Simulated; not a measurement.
# HfSiO4 (Hafnon): band gap by G0W0 on PBE, part 2 of 3

Aim: the quasiparticle gap of HfSiO4 (Hafnon), starting from PBE.

PBE, then G0W0 on it, plane waves, PAW. Known limits of the many-body steps: finite bands, screening cutoff and k mesh; no spin-orbit coupling in G0W0.

So far. Step 2 (The PBE band structure): Over mesh and path the gap is 5.453 eV, from k = (0.046, 0.046, -0.046) to k = (0.200, 0.300, 0.200). The least direct gap found is 5.818 eV, at k = (0.167, 0.167, 0.167). On the 6×6×6 mesh alone the same run gives 5.467 eV, so that mesh misses an edge of PBE: 5.467 − 5.453 = +0.014 eV. The pressure in this cell is 8 GPa; the cell is kept.

### 3. G0W0 on the 4×4×4 mesh

G0W0 replaces the xc potential by a self-energy built once from the orbitals of the start. Levels are corrected in the window of bands that the input names, at points of the mesh.

This step: G0W0 on PBE, plane waves, PAW; PAW set soft_1.

input.yaml

```yaml
crystal:
  lattice:
    - [-3.28625, 3.28625, 2.9816]
    - [3.28625, -3.28625, 2.9816]
    - [3.28625, 3.28625, -2.9816]
  atoms:
    - { symbol: Hf, position: [0.75, 0.25, 0.5] }
    - { symbol: Hf, position: [0.0, 0.0, 0.0] }
    - { symbol: Si, position: [0.25, 0.75, 0.5] }
    - { symbol: Si, position: [0.5, 0.5, 0.0] }
    - { symbol: O, position: [0.1353, 0.3198, 0.8155] }
    - { symbol: O, position: [0.0698, 0.7543, 0.6845] }
    - { symbol: O, position: [0.5043, 0.3198, 0.1845] }
    - { symbol: O, position: [0.0698, 0.3853, 0.3155] }
    - { symbol: O, position: [0.6147, 0.9302, 0.6845] }
    - { symbol: O, position: [0.6802, 0.8647, 0.1845] }
    - { symbol: O, position: [0.2457, 0.9302, 0.3155] }
    - { symbol: O, position: [0.6802, 0.4957, 0.8155] }
kpoints:
  mp_grid: { grid: [4, 4, 4] }
hamiltonian:
  xc: pbe
  pseudopotentials: { kind: paw, paw: { folder: soft_1 } }
scf:
  occupations: { method: fixed }
gw:
  n_empty_bands: 706
  ecut_chi: 180.0
  qp_bands: [v4, c4]
  qp_kpoints: band_edges
  screening: { model: contour_deformation }
```

The run is started by

```bash
dft run input.yaml --threads 4 --pin off --max-ram 138240MiB --backend cuda --events-out ev --progress --plain --runs-dir out --devices 1 --max-vram 26GiB
```

Numbers of over 12 decimals in the logs are rounded to 6 here.

What it wrote:

```text
GPUs: using 1 of 1 available (devices: 1).
[...]
GPU FFT provider: cuFFT
GPU libraries: cuBLAS 13.8.2, cuFFT 12.4.0, cuSOLVER 12.3.4
Crystal: 12 atoms, lattice volume = 128.798 Å³
Basis set: ecut = 420 eV, 2513 PW (Γ)
Bands: 66, of which v1, the nominal top of the filled ones, is band 54 counted from 1 (53 counted from 0)
Symmetry: 16 space group operations
[...]
k-points: 13 of 64
[...]
GPU buffer pool allocated for 64000 grid points (all kernels)
[...]
SCF iter   1: F=—  HF=-37280.946679 eV  |F-HF|=—  |Δ(HF+E_count)|=         —  Δρ=1.11e-1  dr2=2.33e1  ethr=3.10e-3  ⟨swp⟩=5.0  Hψ=3021  notcnv=0  defer=119
[...]
SCF iter  10: F=-37273.374948 eV  HF=-37273.374948 eV  |F-HF|=8.11e-9  |Δ(HF+E_count)|=   5.87e-8  Δρ=3.50e-6  dr2=1.76e-8  ethr=9.26e-11  ⟨swp⟩=10.5  Hψ=4191  notcnv=0
SCF 1 converged in 10 iterations: F = -37273.374948 eV  dr2 = 1.76e-8
[...]
NSCF: frozen V_eff on 13 k-points
the band table was solved once the SCF had ended and its energy, with any forces and stress, was formed, with the checks that follow a solve (3393 applications of the Hamiltonian). They found nothing against the state; the energy, forces and stress were not computed again (output.eigenvalues in the input reference)
[...]
G₀W₀ screening: q 1/13
[... further progress lines ...]
[...]
SCF converged after 10 iterations
Free energy (F): -37273.374948 eV
[...]
Internal energy: -37273.374948 eV  (E = F + TS)
E sigma→0 (E₀):  -37273.374948 eV
Fermi energy:    9.442400 eV
[...]
--- Band table (eV; the first three rows and the last of 13) ---
  k-point 0: bands = [... 50 lower, 8.8815, 8.8815, 8.8968, 9.4424, 15.2888, 15.5598, 15.7007, 15.7424, ... 8 higher]
  k-point 1: bands = [... 50 lower, 8.6097, 8.7360, 8.8812, 9.2003, 15.0981, 15.1530, 15.6623, 15.7288, ... 8 higher]
  k-point 2: bands = [... 50 lower, 8.5345, 8.5345, 8.8578, 8.8578, 14.9145, 14.9145, 16.0285, 16.0285, ... 8 higher]
  k-point 12: bands = [... 50 lower, 8.3619, 8.3619, 8.5819, 8.5819, 15.7490, 15.7490, 16.1382, 16.1382, ... 8 higher]
--- G₀W₀: contour deformation, 6 samples at zero and on the imaginary axis and 2 off it, 64 q-points, 706 empty bands' worth ---
  eigenvalues of the whole cell's RPA ε∞ on this k-mesh (on a slab, of 1 + 4πα/V) = 3.6812, 3.6812, 3.8829; static W/v taken at q = 0 is 0.266807
  gw.qp_kpoints: band_edges: 12 of 13 stored k-points solved, in 1 pass; an edge of the gap read off the rows below is read off those points alone
    valence top: of the k-points left out ik 12 came nearest to being solved in a further pass, in band 54 (counted from 1, as in the quasiparticle table): it holds the edge there only if its correction is more favourable than any solved in that band by at least 0.838 eV; those differ by 0.098 eV
    conduction bottom: of the k-points left out ik 12 came nearest to being solved in a further pass, in band 56 (counted from 1, as in the quasiparticle table): it holds the edge there only if its correction is more favourable than any solved in that band by at least 0.834 eV; those differ by 0.177 eV
    ik  band        ε_KS         Σx   Σc(E_QP)       V_xc       Z   E_QP_lin       E_QP  E_QP is
     0    51      8.8815   -26.9861     4.3382   -21.5041  0.7818     7.7248     7.7377  root
     0    52      8.8815   -26.9861     4.3382   -21.5041  0.7818     7.7248     7.7377  root
     0    53      8.8968   -26.3592     4.6323   -20.5255  0.7718     7.6788     7.6955  root
     0    54      9.4424   -26.6162     4.5373   -20.9482  0.7746     8.2981     8.3117  root
     0    55     15.2888   -11.9095    -5.1881   -18.1549  0.8127    16.3576    16.3462  root
     0    56     15.5598   -12.2088    -4.9020   -18.1749  0.8103    16.6351    16.6239  root
     0    57     15.7007    -9.2791    -4.2356   -14.3323  0.8376    16.5226    16.5183  root
     0    58     15.7424   -12.6111    -4.9880   -18.6868  0.8187    16.8406    16.8300  root
     1    51      8.6097   -25.9743     4.3841   -20.4001  0.7763     7.4040     7.4196  root
     1    52      8.7360   -26.6458     4.3066   -21.1918  0.7803     7.5753     7.5886  root
     1    53      8.8812   -26.4360     4.5385   -20.7068  0.7743     7.6747     7.6905  root
     1    54      9.2003   -26.3665     4.5494   -20.6494  0.7741     8.0176     8.0326  root
     1    55     15.0981   -11.5275    -5.0408   -17.5820  0.8175    16.1216    16.1119  root
     1    56     15.1530   -11.1943    -4.7822   -16.9507  0.8197    16.1355    16.1271  root
     1    57     15.6623   -12.1503    -4.8453   -18.0468  0.8224    16.7229    16.7135  root
     1    58     15.7288   -12.0932    -4.9599   -18.1087  0.8216    16.7941    16.7844  root
     2    51      8.5345   -25.9914     4.5080   -20.2590  0.7742     7.2929     7.3101  root
     2    52      8.5345   -25.9914     4.5080   -20.2590  0.7742     7.2929     7.3101  root
     2    53      8.8578   -26.2220     4.5457   -20.4703  0.7739     7.6353     7.6518  root
     2    54      8.8578   -26.2220     4.5457   -20.4703  0.7739     7.6353     7.6518  root
     2    55     14.9145   -10.9846    -4.8132   -16.7501  0.8224    15.8746    15.8668  root
     2    56     14.9145   -10.9846    -4.8132   -16.7501  0.8224    15.8746    15.8668  root
     2    57     16.0285   -11.7020    -4.9354   -17.6779  0.8217    17.0786    17.0690  root
     2    58     16.0285   -11.7020    -4.9354   -17.6779  0.8217    17.0786    17.0690  root
     3    51      8.7543   -26.1273     4.5707   -20.3454  0.7727     7.5261     7.5431  root
     3    52      8.8591   -26.5045     4.3107   -21.0491  0.7794     7.7011     7.7145  root
     3    53      9.0949   -26.7170     4.3530   -21.2302  0.7795     7.9482     7.9611  root
     3    54      9.3321   -26.5140     4.5214   -20.8476  0.7748     8.1731     8.1872  root
     3    55     15.1879   -11.7609    -5.0590   -17.8520  0.8157    16.2302    16.2200  root
     3    56     15.4315   -12.0969    -4.8242   -17.9601  0.8135    16.4807    16.4706  root
     3    57     15.7327   -12.5328    -4.8237   -18.4308  0.8203    16.8169    16.8070  root
     3    58     16.0002   -13.0227    -5.0126   -19.1659  0.8128    17.1431    17.1309  root
     4    51      8.5235   -26.2614     4.3723   -20.7034  0.7777     7.3228     7.3379  root
     4    52      8.7385   -26.0438     4.5454   -20.2847  0.7733     7.5078     7.5248  root
     4    53      8.8663   -26.3373     4.4196   -20.7456  0.7769     7.6794     7.6942  root
     4    54      9.0392   -26.3075     4.5324   -20.5916  0.7743     7.8402     7.8558  root
     4    55     15.0243   -11.3978    -4.9102   -17.2980  0.8195    16.0230    16.0142  root
     4    56     15.1035   -11.6361    -4.7442   -17.3671  0.8190    16.0988    16.0903  root
     4    57     15.9584   -12.7051    -4.8345   -18.6356  0.8183    17.0649    17.0544  root
     4    58     16.1366   -12.7057    -4.9866   -18.8053  0.8147    17.2612    17.2496  root
[...]
10    55     15.2162   -11.5983    -4.7320   -17.3221  0.8174    16.2167    16.2079  root
    10    56     15.2574   -12.0258    -4.9981   -18.0654  0.8141    16.3093    16.2989  root
    10    57     15.6598   -11.7470    -4.7756   -17.5390  0.8251    16.6847    16.6762  root
    10    58     16.0422   -12.9381    -5.0716   -19.1401  0.8142    17.1847    17.1726  root
    11    51      8.3700   -26.0791     4.4502   -20.4071  0.7758     7.1314     7.1482  root
    11    52      8.3700   -26.0791     4.4502   -20.4071  0.7758     7.1314     7.1482  root
    11    53      8.6994   -26.2719     4.4685   -20.6064  0.7756     7.4866     7.5024  root
    11    54      8.6994   -26.2719     4.4685   -20.6064  0.7756     7.4866     7.5024  root
    11    55     15.3171   -11.9958    -4.8174   -17.8378  0.8144    16.3514    16.3416  root
    11    56     15.3171   -11.9958    -4.8174   -17.8378  0.8144    16.3514    16.3416  root
    11    57     16.1319   -12.3724    -5.0774   -18.5535  0.8169    17.2470    17.2356  root
    11    58     16.1319   -12.3724    -5.0774   -18.5535  0.8169    17.2470    17.2356  root
```

It took 50 s on 1 × NVIDIA H100 80GB HBM3 (shared by 3 runs) with 4 threads of AMD EPYC 7R13 (Zen 3), shared host; peak memory 2.7 GiB.

Numbers from this step:

```yaml
bands_summed: 760
rpa_eps_infinity_on_this_mesh_eigenvalues: 3.681, 3.681, 3.883
plane_waves_in_the_screening_matrix: 679
q_points_in_the_mesh: 64
g0w0_gap_over_the_corrected_points: 7.555 eV
k_of_the_valence_top: 0, 0, 0
k_of_the_conduction_bottom: 0, 0, -0.5
starting_gap_on_the_mesh: 5.472 eV
z_at_the_valence_top: 0.7746
z_at_the_conduction_bottom: 0.8224
least_direct_g0w0_gap_over_the_corrected_points: 8.033 eV
```

Over 12 of 13 irreducible mesh points the G0W0 gap is 7.555 eV, from k = Γ to k = (0.000, 0.000, -0.500). The PBE gap of this run on the mesh is 5.472 eV. The two states that bound the G0W0 gap lie that far apart at the start, so the correction of the gap is 7.555 − 5.472 = +2.083 eV. The start of this run differs from the step before in mesh (6×6×6 and 4×4×4).

Labels follow the order of the start: v1 is the top filled band, c1 the lowest empty one; levels that stay degenerate share a row, the window can cut a multiplet, doubted levels are not marked in this list, bands outside the window were not corrected, and the list may be a part of the corrected levels. The levels before and after the correction (eV, zero at the valence-band top of each column):

```csv
,conduction bottom,valence top
Kohn-Sham,5.47,0.00
G0W0,7.56,0.00
```

```csv
,level,occupation,energy (eV)
Kohn-Sham,Γ v3,2,-0.561
Kohn-Sham,Γ v2,2,-0.546
Kohn-Sham,Γ v1,2,0.000
Kohn-Sham,Γ c1,0,5.846
Kohn-Sham,Γ c2,0,6.117
Kohn-Sham,Γ c3,0,6.258
Kohn-Sham,(0 0 -0.5) v3,2,-0.908
Kohn-Sham,(0 0 -0.5) v2-v1,2,-0.585
Kohn-Sham,(0 0 -0.5) c1-c2,0,5.472
Kohn-Sham,(0 0 -0.5) c3,0,6.586
G0W0,Γ v3,2,-0.574
G0W0,Γ v2,2,-0.616
G0W0,Γ v1,2,0.000
G0W0,Γ c1,0,8.034
G0W0,Γ c2,0,8.312
G0W0,Γ c3,0,8.207
G0W0,(0 0 -0.5) v3,2,-1.002
G0W0,(0 0 -0.5) v2-v1,2,-0.660
G0W0,(0 0 -0.5) c1-c2,0,7.555
G0W0,(0 0 -0.5) c3,0,8.757
```

The parts of the quasiparticle energy for the two states that bound the G0W0 gap, in eV on the run's own scale (QP = start + Σx + Σc − Vxc, with Σc at the quasiparticle energy):

```csv
edge,k,band,start,Σx,Σc,Vxc,Z,QP
valence top,Γ,54,9.442,−26.616,4.537,−20.948,0.775,8.312
conduction bottom,"(0.000, 0.000, -0.500)",55,14.915,−10.985,−4.813,−16.750,0.822,15.867
```

[end of part 2 of 3]

[Paths, hosts, dates, memory and timing lines, banners, echoed tables and standing remarks are left out of the program output.]

[Logs are printed without paths, hosts, clocks, repeated set-up lines and the standing remarks that a program may print on its own settings, such as how far it seeks lower states.]

[Runs of the session that timed out or met a known fault of the program may be left out.]

[Cells called generated may have been cut or substituted from an entry of the Crystallography Open Database or the Materials Project.]

[Hosts, paths, dates, database ids (printed as entryN), source tags and the programs' standing remarks are cut or masked in the printed files.]

[Where an RPA ε∞ is given, it is that of the G0W0 mesh and is not shown converged in it. Names of k-points follow the symmetry that the program found, which can be lower than the space group named. Band edges on a path are those of the sampled points; other points can move an edge, and change direct to indirect where valleys lie close.]

[Hybrid gaps are those of their k-mesh and are not shown converged in it.]
